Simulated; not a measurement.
# ZrS2 (P-3m1): a volume series of phonon spectra, part 2 of 5

Wanted: mode Grüneisen parameters of ZrS2 and a free-energy fit over volumes. The starting cell is a computed one from a database.

DFT LDA, scalar-relativistic, plane waves, PAW; PAW set soft_1.

So far. Step 2 (A first coarse run): The start is under -4.5 GPa at this level and looks like an insulator or semiconductor on this mesh. Step 5 (Tight relaxation): The residual pressure is 9.7e-4 GPa, small enough for phonons.

## (6) Phonons, V/V0 1

The same q-mesh and k-mesh are kept at every volume, so that much of their error can cancel in the differences.

input.yaml reads:

```yaml
crystal:
  lattice:
    - [3.5954995104, 0.0, 0.0]
    - [-1.7977497552, 3.1137939153, 0.0]
    - [0.0, 0.0, 5.6534620303]
  atoms:
    - { symbol: Zr, position: [0.0, 0.0, 0.0] }
    - { symbol: S, position: [0.6666666667, 0.3333333333, 0.7431865134] }
    - { symbol: S, position: [0.3333333333, 0.6666666667, 0.2568134866] }
kpoints:
  mp_grid: { grid: [12, 12, 6] }
hamiltonian:
  xc: lda
  pseudopotentials: { kind: paw, paw: { folder: soft_1 }, xc_functional: pbe }
scf:
  occupations: { method: fixed }
  lower_state_search: "off"
output:
  eigenvalues: true
phonons:
  method: dfpt
  dielectric: true
  rigid_motions: translations
  qmesh: [3, 3, 2]
  temperatures: { t_max: 1000, t_step: 50 }
  qpath:
    path:
      - [[0.0, 0.0, 0.0], [0.5, 0.0, 0.0], [0.33333333, 0.33333333, 0.0], [0.0, 0.0, 0.0], [0.0, 0.0, 0.5], [0.5, 0.0, 0.5], [0.33333333, 0.33333333, 0.5], [0.0, 0.0, 0.5]]
      - [[0.5, 0.0, 0.5], [0.5, 0.0, 0.0]]
      - [[0.33333333, 0.33333333, 0.0], [0.33333333, 0.33333333, 0.5]]
    npoints: 10
```

On the command line:

```
$ dft run input.yaml --threads 18 --pin off --max-ram 92160MiB --backend cuda --events-out ev --progress --plain --runs-dir out --max-vram 78GiB
```

Numbers of over 12 decimals in the logs are rounded to 6 here.

What it wrote:

```text
Warning: phonons: the dynamical matrix that this run interpolates holds no multipole term above the dipole-dipole one, and a site of this crystal is no centre of inversion, so its interpolated transverse optical and acoustic branches and sound speeds can stay off near Gamma, and the density of states and the thermodynamics with them. What a run solves at a wave vector of phonons.qpoints, Gamma apart, where the deck admits one, is free of this, and under fd what a larger phonons.supercell samples
[...]
Crystal: 3 atoms, lattice volume = 63.294 Å³
Basis set: ecut = 420 eV, 1231 PW (Γ), exchange–correlation on 50×50×80 points (8 copies of the dense FFT grid, shifted against one another)
Bands: 16, of which v1, the nominal top of the filled ones, is band 12 counted from 1 (11 counted from 0)
Symmetry: 12 space group operations
k-points: 242 of 864 (irreducible under 2 space group operations, time reversal used)
[...]
SCF iter   1: F=—  HF=-5822.790444 eV  |F-HF|=—  |Δ(HF+E_count)|=         —  Δρ=5.46e-2  dr2=6.86e0  ethr=3.10e-3  ⟨swp⟩=4.7  Hψ=19698  notcnv=0  defer=450
[...]
SCF iter   2: F=—  HF=-5821.537893 eV  |F-HF|=—  |Δ(HF+E_count)|=    1.25e0  Δρ=2.27e-2  dr2=7.74e-1  ethr=3.10e-3  ⟨swp⟩=3.5  Hψ=9060  notcnv=0  defer=409
[...]
SCF iter  10: F=-5821.294665 eV  HF=-5821.294665 eV  |F-HF|=7.28e-12  |Δ(HF+E_count)|=  8.37e-11  Δρ=2.05e-7  dr2=2.65e-11  ethr=1.00e-12  ⟨swp⟩=11.3  Hψ=28318  notcnv=0
SCF 1 converged in 10 iterations: F = -5821.294665 eV  dr2 = 2.65e-11
[...]
NSCF: frozen V_eff on 100 k-points, pencils in batches of 32, up to order 64
[...]
NSCF: frozen V_eff on 100 k-points
[...]
DFPT response loops at q = (0, 0, 0) (fractional): preconditioner auto → Resta (q_TF=auto, 2.321 Å⁻¹)  ε∞=11.4 (no band partly filled); β = 1.00, the filter's whole step (`scf.mixing.beta` (0.50) is not read by the response loops at its default; to damp them type it under 1.00, their step now; it binds the ground state too); Anderson in place of MSR1; while a model of the screening serves, it and β = 1 on shorter waves in the place of filter and β
[...]
DFPT response loops at Γ: preconditioner auto → Resta (q_TF=auto, 2.321 Å⁻¹)  ε∞=11.4 (no band partly filled); β = 1.00, the filter's whole step (`scf.mixing.beta` (0.50) is not read by the response loops at its default; to damp them type it under 1.00, their step now; it binds the ground state too); Broyden in place of MSR1
[...]
SCF 1 converged in 3 iterations: F = -5821.293455 eV  dr2 = 1.77e-8
[...]
SCF converged after 10 iterations
[...]
ASR residual: 1.182e-4 → 0.000e0 eV/Å²; symmetrization residual: 8.231e-10 eV/Å²
  ASR residual per site (eV/Å²): 1.18e-4 6.58e-5 6.58e-5
  Γ frequencies (cm⁻¹): 0.00 0.00 0.00 165.27 165.27 255.07 255.07 320.87 326.19
  ε∞ (high-frequency dielectric tensor):
       13.142517    -0.000000     0.000000
       -0.000000    13.142517     0.000000
        0.000000     0.000000     7.488545
  ε⁰ (static dielectric tensor: ions relaxed, cell fixed):
       50.597247     0.000000     0.000000
        0.000000    50.597247     0.000000
        0.000000     0.000000     8.451569
  ε⁰ − ε∞ (ionic part):
       37.454730     0.000000     0.000000
        0.000000    37.454730     0.000000
        0.000000     0.000000     0.963024
  softest optical mode at Γ: 165.27 cm⁻¹; the repairs (sum rule, projections) moved no ω² at Γ by more than (0.75 cm⁻¹)²
  Born effective charges Z* (e; rows j = field, columns β = displacement):
    site 0:
         7.03928   -0.00000    0.00000
        -0.00000    7.03928   -0.00000
         0.00000   -0.00000    2.22773
    site 1:
        -3.51964    0.00000   -0.00000
        -0.00000   -3.51964    0.00000
        -0.00000    0.00000   -1.11387
    site 2:
        -3.51964    0.00000   -0.00000
         0.00000   -3.51964    0.00000
        -0.00000    0.00000   -1.11387
  Z* charge neutrality: 4.861e-3 e pre-enforcement
  solved inside a basis spanned on kpoints, on 12×12×6 k-points, its susceptibility summed on 16×16×10: ε∞ is read to err by 6.2e-2, Z* by 6.7e-2 e (field_mesh: kpoints solves on kpoints); Z* is corrected for what the basis lacks
  optical modes at Γ without the LO–TO term, one row a degenerate level:
      ω (cm⁻¹)  modes    IR ((D/Å)²/amu)
        165.27      2            60.7217
        255.07      2             0.0000
        320.87      1             0.0000
        326.19      1             3.0408
  optical modes at Γ + LO–TO along q̂ = [1.0000, 0.0000, 0.0000]:
      ω (cm⁻¹)  modes    IR ((D/Å)²/amu)
        165.27      1            30.3609
        255.07      2             0.0000
        320.87      1             0.0000
        324.28      1            30.3609
        326.19      1             3.0408
  optical modes at Γ + LO–TO along q̂ = [0.0000, 1.0000, 0.0000]:
      ω (cm⁻¹)  modes    IR ((D/Å)²/amu)
        165.27      1            30.3609
        255.07      2             0.0000
        320.87      1             0.0000
        324.28      1            30.3609
        326.19      1             3.0408
  optical modes at Γ + LO–TO along q̂ = [0.0000, 0.0000, 1.0000]:
      ω (cm⁻¹)  modes    IR ((D/Å)²/amu)
        165.27      2            60.7217
        255.07      2             0.0000
        320.87      1             0.0000
        346.53      1             3.0408
--- Phonons (arbitrary-q DFPT): 6 irreducible q on the 3×3×2 mesh ---
  q = [0.0000, 0.0000, 0.0000] (star 1, of the zone-centre solve; hermiticity 1.12e-10, symmetrization 6.47e-14): -0.00 0.00 0.00 165.27 165.27 255.07 255.07 320.87 326.19
  q = [0.0000, 0.0000, -0.5000] (star 1, 4 solved perturbations in 492 linear systems a pass and spin channel, the states on 100 of 864 k-point pairs; hermiticity 2.44e-10, symmetrization 3.24e-12): 32.16 32.16 65.27 171.37 171.37 253.04 253.04 315.08 347.94
[...]
sum rule: each row above includes the acoustic sum rule's correction from the zone centre's row sums; it moved no ω² by more than (0.75 cm⁻¹)²
  mesh force constants: q→R imaginary residual 0.00e0; ASR residual 1.182e-4 → 0.000e0 eV/Å²; symmetrization residual 1.243e-14 eV/Å²
  interpolated dispersion: 94 rows × 9 modes
  density of states and harmonic sums: on the 21×21×12 q-mesh, interpolated from the force constants of a 3×3×2 supercell (with the dipole–dipole term)
  largest difference from the sums on the solved wave vectors: F 3.65e-2 eV, S 5.08e-5 and C_V 1.42e-5 eV/K
  zero-point energy: 0.121928 eV/cell   skipped modes (ω ≤ 0): 3   left out of the sums: 6.30e-5 of the cell's modes: C_V's classical limit lies that fraction below 3 k_B per atom; for a crystal, a wire or a layer, F and S can be off by more, and a phonons.interpolated_qmesh denser along its periods is the remedy for the sampling
```

Run time: 15 s. Hardware: 1 × NVIDIA GB200 with 18 threads of Arm Neoverse V2, shared host; peak memory 2.5 GiB; 88 s of CPU time.

This step gave:

| Quantity | Value |
| --- | --- |
| lowest frequency on the path | 0 cm⁻¹ |
| zero-point energy | 0.1219 eV/cell |
| point group | -3m |
| highest frequency | 347.9 cm⁻¹ |
| Debye temperature from the second moment | 438 K |

LO-TO term included. The phonon branches at the labelled points (cm⁻¹):

```
    point  branch 1  branch 2  branch 3  branch 4  branch 5  branch 6  branch 7  branch 8  branch 9
        Γ         0         0         0       165       255       255       321       324       326
  halfway        60        78       139       185       244       259       299       313       334
        M        60       124       192       195       251       252       279       327       333
  halfway        65       146       193       222       250       251       284       322       324
        K        70       180       180       244       244       250       306       306       315
  halfway        61        90       158       200       243       258       300       312       327
        Γ         0         0         0       165       255       255       321       324       326
  halfway        23        23        46       168       168       254       254       318       347
        A        32        32        65       171       171       253       253       315       348
  halfway        76        78       138       188       244       264       295       309       318
        L        54       126       186       196       250       252       283       324       332
  halfway        60       148       190       223       249       250       287       318       325
        H        66       181       181       244       244       249       306       306       314
  halfway        70        94       155       205       241       261       306       306       310
        A        32        32        65       171       171       253       253       315       348
jump to L        54       126       186       196       250       252       283       324       332
  halfway        57       125       189       196       251       252       281       328       330
        M        60       124       192       195       251       252       279       327       333
jump to K        70       180       180       244       244       250       306       306       315
  halfway        68       180       180       244       244       249       306       306       315
        H        66       181       181       244       244       249       306       306       314
```

The phonon branches as a text plot (rows in cm⁻¹):

```
    341 |    ***               ******                 ***
    326 |****   ****     *******     * *******       *   ****
    312 | ******    *********   **********   ************    ****
    297 |    *      * ****            ***    ** *** *
    283 |     ******                     ****            ****
    268 |                            **            ****
    254 |***************************** ************   ***********
    239 |   ***     *******           ***     ********       ****
    225 |          *    *           *        *    *   *
    210 |         *      *                  *      *
    196 |    *******  ***              *******   *  *  * ****
    181 |   * **    **   ***       ****  ***  ***    **  *   ****
    167 |***        * *     ********    *     * * *    **
    152 |    *     *   *               *     *   * *
    138 |         *     * *           *    **       *
    123 |       **                       **              ****
    109 |   * **         * *            *         *  *
     94 |  * *                       * *           *
     80 |                             **            ***
     65 | * *************** *    *****  **  ********* ***  ******
     51 |  **             **    *  * *    **         *** **
     36 |***                **    ***                  **
     22 |*                   * ***
      7 |                     **
         Γ      M    K        Γ   A       L    H       A|L M|K  H
```

Tetrahedra on 21 21 12, mean over bins of 5 cm⁻¹. The phonon density of states by wavenumber; read off at these points:

```
wavenumber (cm⁻¹)  phonon density of states (1/cm⁻¹/cell)
                2                                  1.0e-5
               12                                  3.4e-4
               28                                 0.00249
               38                                 0.00566
               52                                  0.0109
               62                                  0.0819
               72                                  0.0212
               88                                 0.00865
               98                                  0.0096
              108                                  0.0113
              122                                  0.0183
              132                                   0.015
              148                                  0.0120
              158                                  0.0113
              168                                  0.0152
              182                                  0.0309
              188                                  0.0607
              192                                  0.0457
              202                                  0.0197
              218                                  0.0124
              228                                  0.0113
              242                                  0.0820
              248                                   0.116
              252                                   0.113
              262                                  0.0298
              278                                 0.00411
              288                                  0.0393
              292                                  0.0451
              298                                  0.0388
              312                                   0.109
              322                                  0.0647
              338                                 0.00973
              348                                 0.00119
```

Harmonic. Thermo, by row:

```
T (K)  F_vib (meV/atom)  S (J/mol-atom/K)  C_V (J/mol-atom/K)
    0             40.64                 0                   0
   50              40.2             2.644               4.748
  100             37.44             8.211               12.09
  150             31.63             14.17               17.18
  200             22.86             19.54               19.98
  250             11.51             24.18               21.55
  300             -2.09              28.2                22.5
  350            -17.64             31.72               23.11
  400             -34.9             34.83               23.52
  450            -53.68             37.62                23.8
  500            -73.84             40.14               24.01
  550            -95.24             42.44               24.17
  600            -117.8             44.54               24.29
  650            -141.4             46.49               24.39
  700            -165.9              48.3               24.46
  750            -191.4             49.99               24.52
  800            -217.7             51.58               24.57
  850            -244.9             53.07               24.61
  900            -272.7             54.48               24.65
  950            -301.3             55.81               24.68
 1000            -330.6             57.08                24.7
```

The modes has structure finer than the step of the table below, so its rows give means over 10 cm⁻¹, whole bins alone (the curve runs from -10 to 368 cm⁻¹). Peaks (cm⁻¹: height): S 63.8: 0.0216, 189.9: 0.0292, 249.4: 0.116, 292.2: 0.0361, 313.6: 0.0914; Zr 63.8: 0.0623, 118.5: 0.0173, 189.9: 0.0326, 251.8: 0.0147, 325.5: 0.0143.

Phonopy on the run's constants, 19x19x11 mesh, Gaussian sigma 2.7 cm⁻¹. Modes against wavenumber; means over each step; values in 1/cm⁻¹/cell:

```
wavenumber (cm⁻¹)        S       Zr
                0   3.5e-5   4.5e-5
               10   1.2e-4   1.8e-4
               20   4.9e-4   7.3e-4
               30  0.00144  0.00227
               40  0.00234  0.00395
               50  0.00350  0.00709
               60   0.0141   0.0385
               70   0.0130   0.0353
               80  0.00300  0.00679
               90  0.00272  0.00736
              100  0.00194  0.00704
              110  0.00290  0.00892
              120  0.00266   0.0135
              130  0.00356   0.0148
              140  0.00240  0.00854
              150  0.00353  0.00948
              160  0.00319  0.00745
              170  0.00857   0.0107
              180   0.0143   0.0147
              190   0.0265   0.0252
              200   0.0208  0.00400
              210   0.0126  0.00163
              220   0.0112  0.00148
              230   0.0100  0.00103
              240   0.0464   9.3e-4
              250   0.0999   0.0104
              260   0.0406  0.00684
              270  0.00481  0.00105
              280   0.0182  0.00144
              290   0.0353  0.00488
              300   0.0234  0.00553
              310   0.0586  0.00756
              320   0.0673   0.0138
              330   0.0337   0.0131
              340  0.00636  0.00341
              350   5.7e-4   3.6e-4
              360   1.5e-6   7.5e-7
```

Born charge (rows field, columns displacement) (e), principal values of the symmetric part by kind of site:

```
atom  atoms with these values    low  middle   high   mean
 Zr1                        1   2.23    7.04   7.04   5.44
  S2                        2  -3.52   -3.52  -1.11  -2.72
```

In full for Zr1:

```
7.04 0.00 0.00
0.00 7.04 0.00
0.00 0.00 2.23
```

ε∞:

```
13.14  0.00  0.00
 0.00 13.14  0.00
 0.00  0.00  7.49
```

No LO-TO term. Modes at Γ, with each element's share of the kinetic energy:

```
mode  frequency (cm⁻¹)  symmetry  Zr %  S %
   1               0.0         -    59   41
   2               0.0         -    59   41
   3               0.0         -    59   41
   4             165.3        Eu    41   59
   5             165.3        Eu    41   59
   6             255.1        Eg     0  100
   7             255.1        Eg     0  100
   8             320.9       A1g     0  100
   9             326.2       A2u    41   59
```

Displacements in mode 5 (165.3 cm⁻¹), the largest set to 1:
```
Zr1  0.00  0.70  0.00
S2   0.00 -1.00  0.00
S3   0.00 -1.00  0.00
```

Displacements in mode 9 (326.2 cm⁻¹), the largest set to 1:
```
Zr1  0.00  0.00  0.70
S2   0.00  0.00 -1.00
S3   0.00  0.00 -1.00
```

No mode is imaginary beyond numerical noise at the solved wavevectors.

(Continued in part 3 of 5.)

[Logs are printed without paths, hosts, clocks, repeated set-up lines and the standing remarks that a program may print on its own settings, such as how far it seeks lower states.]

[Hosts, paths, dates, database ids (printed as entryN), source tags and the programs' standing remarks are cut or masked in the printed files.]

[A step with changed settings may run another functional than the one named; its input shows which.]

[Of the runs on displaced cells, only some may be shown.]
